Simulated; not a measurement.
# One crystal, many levels of theory: CsPbI2Br (P4/mmm), part 2 of 2

Aim: the gap of CsPbI2Br (P4/mmm) at several levels of theory on one structure, with the time that each takes.

Density functionals, hybrids and G0W0, plane waves, PAW. Known limits of the many-body steps: finite bands, screening cutoff and k mesh; no spin-orbit coupling in G0W0.

So far. Step 5 (PBE+SOC on the 4×4×4 mesh): Over mesh and listed points the gap is 0.277 eV, direct, at k = (0.500, 0.500, 0.500). PBE+SOC against PBE: 0.277 − 1.470 = −1.193 eV. The runs also differ in occupations, so how much of this comes from spin-orbit coupling alone is not known. The spin-orbit run sees mesh and listed points alone, so its gap is an upper bound: the coupling can move an edge off these points, and the change over the zone, its sign included where it is small, is not known.

In doubt: masses and optical values from hybrid runs of this build are listed as unsure (step 10), which bears on the screening that GW takes from such a start.

## (7) HSE06 on the 2×2×4 mesh

HSE06 mixes in a quarter of exact exchange at short range.

This step: DFT, HSE06, plane waves, PAW; PAW set soft_1.

Input file input.yaml:

```yaml
crystal:
  lattice:
    - [6.375296, 0.0, 0.0]
    - [0.0, 6.375296, 0.0]
    - [0.0, 0.0, 5.96222]
  atoms:
    - { symbol: Cs, position: [0.5, 0.5, 0.5] }
    - { symbol: Pb, position: [0.0, 0.0, 0.0] }
    - { symbol: I, position: [0.0, 0.5, 0.0] }
    - { symbol: I, position: [0.5, 0.0, 0.0] }
    - { symbol: Br, position: [0.0, 0.0, 0.5] }
kpoints:
  mp_grid: { grid: [2, 2, 4] }
  band_path:
    path:
      - [0.0, 0.0, 0.0]
      - [0.0, 0.5, 0.0]
      - [0.5, 0.5, 0.0]
      - [0.0, 0.0, 0.5]
      - [0.0, 0.5, 0.5]
      - [0.5, 0.5, 0.5]
    npoints: 1
hamiltonian:
  xc: hse06
  pseudopotentials: { kind: paw, paw: { folder: soft_1 } }
scf:
  occupations: { method: fixed }
  n_extra_bands: 5
output:
  eigenvalues: true
```

Run with:

```console
dft run input.yaml --threads 2 --pin off --max-ram 92160MiB --backend cuda --events-out ev --progress --plain --runs-dir out --devices 1 --max-vram 13GiB
```

Numbers of over 12 decimals in the logs are rounded to 6 here.

What it wrote:

```text
[...]
GPUs: using 1 of 1 available (devices: 1).
[...]
davidson cushion auto → on  (no smearing: the cushion is to keep the highest requested band from converging to the state above it; pin scf.eigensolver.cushion to override)
[...]
GPU FFT provider: cuFFT
GPU libraries: cuBLAS 13.8.2, cuFFT 12.4.0, cuSOLVER 12.3.4
Crystal: 5 atoms, lattice volume = 242.331 Å³
Basis set: ecut = 420 eV, 4695 PW (Γ)
[...]
E sigma→0 (E₀):  -35413.979012 eV
Fermi energy:    3.239026 eV
[...]
--- Band table (eV; the first three rows and the last of 9) ---
  k-point 0: bands = [... 28 lower, 1.6947, 1.7226, 1.7627, 1.7627, 7.1223, 8.0096, 8.4318, 8.5979, ... 1 higher]
  k-point 1: bands = [... 28 lower, 1.5772, 1.6191, 1.7234, 1.7234, 7.7566, 8.1370, 8.4639, 8.8355, ... 1 higher]
  k-point 2: bands = [... 28 lower, 1.5219, 1.6853, 1.6853, 1.8248, 6.4003, 8.8718, 8.9191, 9.2664, ... 1 higher]
  k-point 8: bands = [... 28 lower, 1.9660, 1.9660, 2.2158, 3.2390, 5.3040, 5.3040, 5.4518, 8.1606, ... 1 higher]
[key lines of the parts left out:]
Free energy (F): -35413.979012 eV
```

Elapsed: 24 s, on 1 × NVIDIA H100 80GB HBM3 (shared by 6 runs) with 2 threads of AMD EPYC 7R13 (Zen 3), shared host; peak memory 1.3 GiB.

This step gave:

```yaml
gap: 2.065 eV
valence_top_at: A
conduction_bottom_at: A
least_direct_gap: 2.065 eV
exact_exchange_fraction: 0.25
```

Over mesh and listed points the gap is 2.065 eV, direct, at k = (0.500, 0.500, 0.500). HSE06 against PBE: 2.065 − 1.470 = +0.595 eV. The runs also differ in mesh (4×4×4 and 2×2×4), so how much of this comes from the functional alone is not known.

## (8) PBE0 on the 2×2×4 mesh

PBE0 mixes in a quarter of exact exchange at all distances.

This step: DFT, PBE0, plane waves, PAW; PAW set soft_1.

input.yaml, as its differences from that of step 7:

```diff
@@ -23,3 +23,3 @@
 hamiltonian:
-  xc: hse06
+  xc: pbe0
   pseudopotentials: { kind: paw, paw: { folder: soft_1 } }
@@ -30 +30,5 @@
   eigenvalues: true
+  write_density: true
+  write_potential: true
+  elf: true
+  volumetric_format: npy
```

What it wrote:

```text
[...]
GPUs: using 1 of 1 available (devices: 1).
[...]
GPU FFT provider: cuFFT
GPU libraries: cuBLAS 13.8.2, cuFFT 12.4.0, cuSOLVER 12.3.4
Crystal: 5 atoms, lattice volume = 242.331 Å³
Basis set: ecut = 420 eV, 4695 PW (Γ)
Bands: 37, of which v1, the nominal top of the filled ones, is band 32 counted from 1 (31 counted from 0)
Symmetry: 16 space group operations
[...]
k-points: 9 of 16
[...]
E sigma→0 (E₀):  -35408.088367 eV
Fermi energy:    2.895671 eV
[...]
--- Band table (eV; the first three rows and the last of 9) ---
  k-point 0: bands = [... 28 lower, 1.3128, 1.3405, 1.3861, 1.3861, 7.4530, 8.3526, 8.7799, 8.9416, ... 1 higher]
  k-point 1: bands = [... 28 lower, 1.1973, 1.2335, 1.3454, 1.3454, 8.0949, 8.4914, 8.8133, 9.1808, ... 1 higher]
  k-point 2: bands = [... 28 lower, 1.1331, 1.3061, 1.3061, 1.4747, 6.7271, 9.2079, 9.2788, 9.6347, ... 1 higher]
  k-point 8: bands = [... 28 lower, 1.5900, 1.5900, 1.8448, 2.8957, 5.6302, 5.6302, 5.7599, 8.5053, ... 1 higher]
[key lines of the parts left out:]
Free energy (F): -35408.088367 eV
```

It took 21 s on 1 × NVIDIA H100 80GB HBM3 (shared by 6 runs) with 2 threads; peak memory 1.3 GiB.

Numbers from this step:

```yaml
gap: 2.735 eV
valence_top_at: A
conduction_bottom_at: A
least_direct_gap: 2.735 eV
exact_exchange_fraction: 0.25
```

Over mesh and listed points the gap is 2.735 eV, direct, at k = (0.500, 0.500, 0.500). PBE0 against HSE06: 2.735 − 2.065 = +0.670 eV, with the same mesh, files and cutoff, and both edges at the same k points.

## (9) G0W0@PBE, 4×4×4 mesh, 1010 empty bands, screening to 150 eV, PAW set soft_1 files

G0W0 replaces the xc potential by a self-energy built once from the orbitals of the start. Levels are corrected in the window of bands that the input names, at points of the mesh.

This step: G0W0 on PBE, plane waves, PAW; PAW set soft_1.

Input file input.yaml:

```yaml
crystal:
  lattice:
    - [6.375296, 0.0, 0.0]
    - [0.0, 6.375296, 0.0]
    - [0.0, 0.0, 5.96222]
  atoms:
    - { symbol: Cs, position: [0.5, 0.5, 0.5] }
    - { symbol: Pb, position: [0.0, 0.0, 0.0] }
    - { symbol: I, position: [0.0, 0.5, 0.0] }
    - { symbol: I, position: [0.5, 0.0, 0.0] }
    - { symbol: Br, position: [0.0, 0.0, 0.5] }
kpoints:
  mp_grid: { grid: [4, 4, 4] }
hamiltonian:
  xc: pbe
  pseudopotentials: { kind: paw, paw: { folder: soft_1 } }
scf:
  occupations: { method: fixed }
gw:
  n_empty_bands: 1010
  ecut_chi: 150.0
  qp_bands: [v2, c2]
  qp_kpoints: band_edges
  screening: { model: contour_deformation }
```

What it wrote:

```text
GPUs: using 1 of 1 available (devices: 1).
[...]
GPU FFT provider: cuFFT
GPU libraries: cuBLAS 13.8.2, cuFFT 12.4.0, cuSOLVER 12.3.4
Crystal: 5 atoms, lattice volume = 242.331 Å³
Basis set: ecut = 420 eV, 4695 PW (Γ)
Bands: 39, of which v1, the nominal top of the filled ones, is band 32 counted from 1 (31 counted from 0)
Symmetry: 16 space group operations
[...]
k-points: 18 of 64
[...]
8    34      5.8372    -8.5765    -3.4210   -12.2127  0.7729     6.0535     6.0525  root
[...]
17    31      2.8301   -17.3351     1.8977   -14.3177  0.7433     1.6653     1.7105  root
    17    32      3.6904   -17.6692     0.5563   -16.3098  0.7649     2.8720     2.8873  root
    17    33      5.1606    -8.2088    -3.2247   -11.5958  0.7791     5.3234     5.3228  root
    17    34      5.1606    -8.2088    -3.2247   -11.5958  0.7791     5.3234     5.3228  root
[key lines of the parts left out:]
SCF converged after 8 iterations
Free energy (F): -35394.494324 eV
Fermi energy:    3.690427 eV
```

It took 2.8 min on 1 × NVIDIA H100 80GB HBM3 (shared by 6 runs) with 2 threads; peak memory 6 GiB.

Numbers from this step:

```
bands summed                                    : 1042
RPA ε∞ on this mesh (eigenvalues)               : 5.172, 6.853, 6.853
plane waves in the screening matrix             : 995
G0W0 gap over the corrected points              : 2.436 eV
k of the valence top                            : -0.5, -0.5, -0.5
k of the conduction bottom                      : -0.5, -0.5, -0.5
starting gap on the mesh                        : 1.470 eV
Z at the valence top                            : 0.7649
Z at the conduction bottom                      : 0.7791
least direct G0W0 gap over the corrected points : 2.436 eV
```

Over 7 of 18 irreducible mesh points the G0W0 gap is 2.436 eV, direct, at k = (-0.500, -0.500, -0.500). The PBE gap of this run on the mesh is 1.470 eV. The two states that bound the G0W0 gap lie that far apart at the start, so the correction of the gap is 2.436 − 1.470 = +0.966 eV.

## (10) G0W0@HSE06, 4×4×4 mesh, 1010 empty bands, screening to 150 eV, PAW set soft_1 files

This step: G0W0 on HSE06, plane waves, PAW; PAW set soft_1.

input.yaml, as its differences from that of step 9:

```diff
@@ -14,3 +14,3 @@
 hamiltonian:
-  xc: pbe
+  xc: hse06
   pseudopotentials: { kind: paw, paw: { folder: soft_1 } }
```

What it wrote:

```text
GPUs: using 1 of 1 available (devices: 1).
[...]
GPU FFT provider: cuFFT
GPU libraries: cuBLAS 13.8.2, cuFFT 12.4.0, cuSOLVER 12.3.4
Crystal: 5 atoms, lattice volume = 242.331 Å³
Basis set: ecut = 420 eV, 4695 PW (Γ)
Bands: 39, of which v1, the nominal top of the filled ones, is band 32 counted from 1 (31 counted from 0)
Symmetry: 16 space group operations
[...]
k-points: 18 of 64
[...]
8    33      5.7453    -8.4053    -3.2087   -11.7738  0.8015     5.9055     5.9052  root
     8    34      6.0433    -8.2798    -3.3159   -11.7739  0.8010     6.2221     6.2216  root
[...]
17    31      2.1397   -17.3462     1.5924   -15.0078  0.7763     1.3818     1.3938  root
    17    32      3.3112   -17.6969     0.3985   -16.6850  0.7955     2.6920     2.6978  root
    17    33      5.3133    -7.9749    -3.1372   -11.2614  0.8062     5.4629     5.4626  root
    17    34      5.3133    -7.9749    -3.1372   -11.2614  0.8062     5.4629     5.4626  root
[key lines of the parts left out:]
Free energy (F): -35414.374523 eV
Fermi energy:    3.311151 eV
```

It took 4.8 min on 1 × NVIDIA H100 80GB HBM3 (shared by 6 runs) with 2 threads; peak memory 6.5 GiB.

Numbers from this step:

```yaml
bands_summed: 1042
rpa_eps_infinity_on_this_mesh_eigenvalues: 3.986, 5.061, 5.061
plane_waves_in_the_screening_matrix: 995
g0w0_gap_over_the_corrected_points: 2.765 eV
k_of_the_valence_top: -0.5, -0.5, -0.5
k_of_the_conduction_bottom: -0.5, -0.5, -0.5
starting_gap_on_the_mesh: 2.002 eV
z_at_the_valence_top: 0.7955
z_at_the_conduction_bottom: 0.8062
least_direct_g0w0_gap_over_the_corrected_points: 2.765 eV
```

Over 7 of 18 irreducible mesh points the G0W0 gap is 2.765 eV, direct, at k = (-0.500, -0.500, -0.500). The HSE06 gap of this run on the mesh is 2.002 eV. The two states that bound the G0W0 gap lie that far apart at the start, so the correction of the gap is 2.765 − 2.002 = +0.763 eV. G0W0@HSE06 against G0W0@PBE with 1042 bands: 2.765 − 2.436 = +0.329 eV, with the same mesh, files and cutoffs, and both edges at the same k points.

## (11) G0W0@PBEsol, 4×4×4 mesh, 1010 empty bands, screening to 150 eV, PAW set soft_1 files

This step: G0W0 on PBEsol, plane waves, PAW; PAW set soft_1.

input.yaml, as its differences from that of step 10:

```diff
@@ -14,4 +14,4 @@
 hamiltonian:
-  xc: hse06
-  pseudopotentials: { kind: paw, paw: { folder: soft_1 } }
+  xc: pbesol
+  pseudopotentials: { kind: paw, paw: { folder: soft_1 }, xc_functional: pbe }
 scf:
```

What it wrote:

```text
GPUs: using 1 of 1 available (devices: 1).
[...]
GPU FFT provider: cuFFT
GPU libraries: cuBLAS 13.8.2, cuFFT 12.4.0, cuSOLVER 12.3.4
Crystal: 5 atoms, lattice volume = 242.331 Å³
Basis set: ecut = 420 eV, 4695 PW (Γ)
Bands: 39, of which v1, the nominal top of the filled ones, is band 32 counted from 1 (31 counted from 0)
Symmetry: 16 space group operations
[...]
k-points: 18 of 64
[...]
8    34      5.6365    -8.6174    -3.4553   -12.4164  0.7706     5.9830     5.9802  root
[...]
17    31      2.7264   -17.3263     1.8837   -14.3980  0.7405     1.6415     1.6819  root
    17    32      3.5662   -17.6451     0.5278   -16.4084  0.7624     2.8452     2.8573  root
    17    33      4.9580    -8.2198    -3.2609   -11.7805  0.7771     5.2596     5.2577  root
    17    34      4.9580    -8.2198    -3.2609   -11.7805  0.7771     5.2596     5.2577  root
[key lines of the parts left out:]
SCF converged after 8 iterations
Free energy (F): -34949.608991 eV
Fermi energy:    3.566155 eV
```

Elapsed: 1.8 min, on 1 × NVIDIA H100 80GB HBM3 (shared by 6 runs) with 2 threads; peak memory 6 GiB; 3 min of CPU time.

Numbers from this step:

| Item | Value |
| --- | --- |
| bands summed | 1042 |
| RPA ε∞ on this mesh (eigenvalues) | 5.471, 7.273, 7.273 |
| plane waves in the screening matrix | 995 |
| G0W0 gap over the corrected points | 2.400 eV |
| k of the valence top | -0.5, -0.5, -0.5 |
| k of the conduction bottom | -0.5, -0.5, -0.5 |
| starting gap on the mesh | 1.392 eV |
| Z at the valence top | 0.7624 |
| Z at the conduction bottom | 0.7771 |
| least direct G0W0 gap over the corrected points | 2.400 eV |

Over 7 of 18 irreducible mesh points the G0W0 gap is 2.400 eV, direct, at k = (-0.500, -0.500, -0.500). The PBEsol gap of this run on the mesh is 1.392 eV. The two states that bound the G0W0 gap lie that far apart at the start, so the correction of the gap is 2.400 − 1.392 = +1.008 eV. G0W0@PBEsol against G0W0@HSE06 with 1042 bands: 2.400 − 2.765 = −0.365 eV, with the same mesh, files and cutoffs, and both edges at the same k points.

## (12) The ladder

Each gap is the least one over the points named; times are wall times on shared hosts, not benchmarks. A G0W0 time includes the run's own self-consistent start. Runs with listed points see these and the mesh alone, so an edge that moves elsewhere is missed. Rows marked * are further runs, not shown as steps, whose inputs differ from the G0W0 step on the same start in the columns given; solver thresholds can differ too. Symmetry makes (0.500, 0.500, 0.500) and (-0.500, -0.500, -0.500) one point.

```tsv
level	mesh	files, cutoff	bands summed, screening	points	gap (eV)	valence top	conduction bottom	least direct gap (eV)	time
LDA	4×4×4	soft_1 PAW, 420 eV	-	mesh and listed points	1.360	(0.500, 0.500, 0.500)	(0.500, 0.500, 0.500)	1.360	9.1 s
PBEsol	4×4×4	soft_1 PAW, 420 eV	-	mesh and listed points	1.392	(0.500, 0.500, 0.500)	(0.500, 0.500, 0.500)	1.392	6 s
PBE	4×4×4	soft_1 PAW, 420 eV	-	mesh and path	1.470	(0.500, 0.500, 0.500)	(0.500, 0.500, 0.500)	1.470	11 s
PBE+SOC	4×4×4	soft_1 PAW, 420 eV	-	mesh and listed points	0.277	(0.500, 0.500, 0.500)	(0.500, 0.500, 0.500)	0.277	10 s
r2SCAN	4×4×4	soft_1 PAW, 500 eV	-	mesh and listed points	1.795	(0.500, 0.500, 0.500)	(0.500, 0.500, 0.500)	1.795	11 s
HSE06	2×2×4	soft_1 PAW, 420 eV	-	mesh and listed points	2.065	(0.500, 0.500, 0.500)	(0.500, 0.500, 0.500)	2.065	24 s
PBE0	2×2×4	soft_1 PAW, 420 eV	-	mesh and listed points	2.735	(0.500, 0.500, 0.500)	(0.500, 0.500, 0.500)	2.735	21 s
G0W0@PBE*	4×4×4	soft_1 PAW, 420 eV	198, 45 eV	10 of 18 irreducible mesh points	2.139	(-0.500, -0.500, -0.500)	(-0.500, -0.500, -0.500)	2.139	32 s
G0W0@PBE*	4×4×4	soft_1 PAW, 420 eV	501, 90 eV	7 of 18 irreducible mesh points	2.301	(-0.500, -0.500, -0.500)	(-0.500, -0.500, -0.500)	2.301	53 s
G0W0@PBE	4×4×4	soft_1 PAW, 420 eV	1042, 150 eV	7 of 18 irreducible mesh points	2.436	(-0.500, -0.500, -0.500)	(-0.500, -0.500, -0.500)	2.436	2.8 min
G0W0@PBE*	2×2×2	soft_1 PAW, 420 eV	501, 90 eV	all 6 irreducible mesh points	2.210	(-0.500, -0.500, -0.500)	(-0.500, -0.500, -0.500)	2.210	12 s
G0W0@HSE06	4×4×4	soft_1 PAW, 420 eV	1042, 150 eV	7 of 18 irreducible mesh points	2.765	(-0.500, -0.500, -0.500)	(-0.500, -0.500, -0.500)	2.765	4.8 min
G0W0@PBEsol	4×4×4	soft_1 PAW, 420 eV	1042, 150 eV	7 of 18 irreducible mesh points	2.400	(-0.500, -0.500, -0.500)	(-0.500, -0.500, -0.500)	2.400	1.8 min
```

## (13) What came out

```json
{
 "LDA, over mesh and listed points": "1.360 eV",
 "PBEsol, over mesh and listed points": "1.392 eV",
 "PBE, over mesh and path": "1.470 eV",
 "PBE+SOC, over mesh and listed points": "0.277 eV",
 "r2SCAN, over mesh and listed points": "1.795 eV",
 "HSE06, over mesh and listed points": "2.065 eV",
 "PBE0, over mesh and listed points": "2.735 eV",
 "G0W0@PBE (1042 bands, 4×4×4), over 7 of 18 irreducible mesh points": "2.436 eV",
 "G0W0@HSE06, over 7 of 18 irreducible mesh points": "2.765 eV",
 "G0W0@PBEsol, over 7 of 18 irreducible mesh points": "2.400 eV",
 "known limits": "finite bands, screening cutoff and k mesh; no spin-orbit coupling in G0W0"
}
```

The rows run from 0.277 eV (PBE+SOC) to 2.765 eV (G0W0@HSE06). They differ in mesh, plane-wave cutoff, bands and screening cutoff of G0W0 and the points over which the gap was sought as well as in level, so only pairs that share these are like for like. PBEsol against LDA: 1.392 − 1.360 = +0.032 eV, with the same mesh, files and cutoff, and both edges at the same k points. PBE against PBEsol: 1.470 − 1.392 = +0.078 eV, with the same mesh, files and cutoff, and both edges at the same k points. PBE0 against HSE06: 2.735 − 2.065 = +0.670 eV, with the same mesh, files and cutoff, and both edges at the same k points. G0W0@HSE06 against G0W0@PBE with 1042 bands: 2.765 − 2.436 = +0.329 eV, with the same mesh, files and cutoffs, and both edges at the same k points. G0W0@PBEsol against G0W0@HSE06 with 1042 bands: 2.400 − 2.765 = −0.365 eV, with the same mesh, files and cutoffs, and both edges at the same k points. G0W0@PBE (1042 bands, 4×4×4) moves the gap of its own start on the mesh by 2.436 − 1.470 = +0.966 eV, between the same two levels. Both edges that PBE shows over mesh and path lie at k points where levels were corrected. Levels at other points were not corrected, so a lower G0W0 gap elsewhere in the zone is not ruled out. G0W0@HSE06 moves the gap of its own start on the mesh by 2.765 − 2.002 = +0.763 eV, between the same two levels. Both edges that HSE06 shows over mesh and listed points lie at k points where levels were corrected. Levels at other points were not corrected, so a lower G0W0 gap elsewhere in the zone is not ruled out. G0W0@PBEsol moves the gap of its own start on the mesh by 2.400 − 1.392 = +1.008 eV, between the same two levels. Both edges that PBEsol shows over mesh and listed points lie at k points where levels were corrected. Levels at other points were not corrected, so a lower G0W0 gap elsewhere in the zone is not ruled out. What spin-orbit coupling does to the G0W0 levels was not computed, so no sum with the G0W0 gap is formed. For G0W0@PBE: from 198 bands and 45 eV to 1042 bands and 150 eV the gap moves by 2.436 − 2.139 = +0.297 eV (rung by rung 2.139, 2.301, 2.436 eV); bands and screening cutoff rise together, so their parts are not told apart. A line in one over the bands through the two highest rungs gives 2.436 + (2.436 − 2.301) × 501 / (1042 − 501) = 2.561 eV, and through the pair below 2.301 + (2.301 − 2.139) × 198 / (501 − 198) = 2.407 eV. The two differ by 0.154 eV, not under the 0.030 eV asked, so the law does not hold well over these rungs and the limit is not known. The other G0W0 rows are shown at one basis each (1042 bands), so their distance from the limit is not known here. With the 2×2×2 mesh in place of the 4×4×4 mesh and all else as in the G0W0@PBE row with 501 bands, the gap differs by 2.210 − 2.301 = −0.091 eV, and that of the start by 1.396 − 1.470 = −0.074 eV. The G0W0 runs are scalar-relativistic. G0W0@PBE runs of this series with other atomic data on the same mesh, not shown as steps, give 2.422 eV (hard PAW, 680 eV, 1539 bands, screening to 195 eV); where bands and cutoffs differ too, the part of the files is not isolated. Failed or unusable runs of this series, left out of the table: DDH-PBE0 (2×2×4 mesh, soft_1 PAW files) reached its time limit after 19 min.

[Paths, hosts, dates, memory and timing lines, banners, echoed tables and standing remarks are left out of the program output.]

[Logs are printed without paths, hosts, clocks, repeated set-up lines and the standing remarks that a program may print on its own settings, such as how far it seeks lower states.]

[Runs of the session that timed out or met a known fault of the program may be left out.]

[Cells called generated may have been cut or substituted from an entry of the Crystallography Open Database or the Materials Project.]

[Hosts, paths, dates, database ids (printed as entryN), source tags and the programs' standing remarks are cut or masked in the printed files.]

[Where an RPA ε∞ is given, it is that of the G0W0 mesh and is not shown converged in it. Names of k-points follow the symmetry that the program found, which can be lower than the space group named. Band edges on a path are those of the sampled points; other points can move an edge, and change direct to indirect where valleys lie close.]

[Hybrid gaps are those of their k-mesh and are not shown converged in it.]
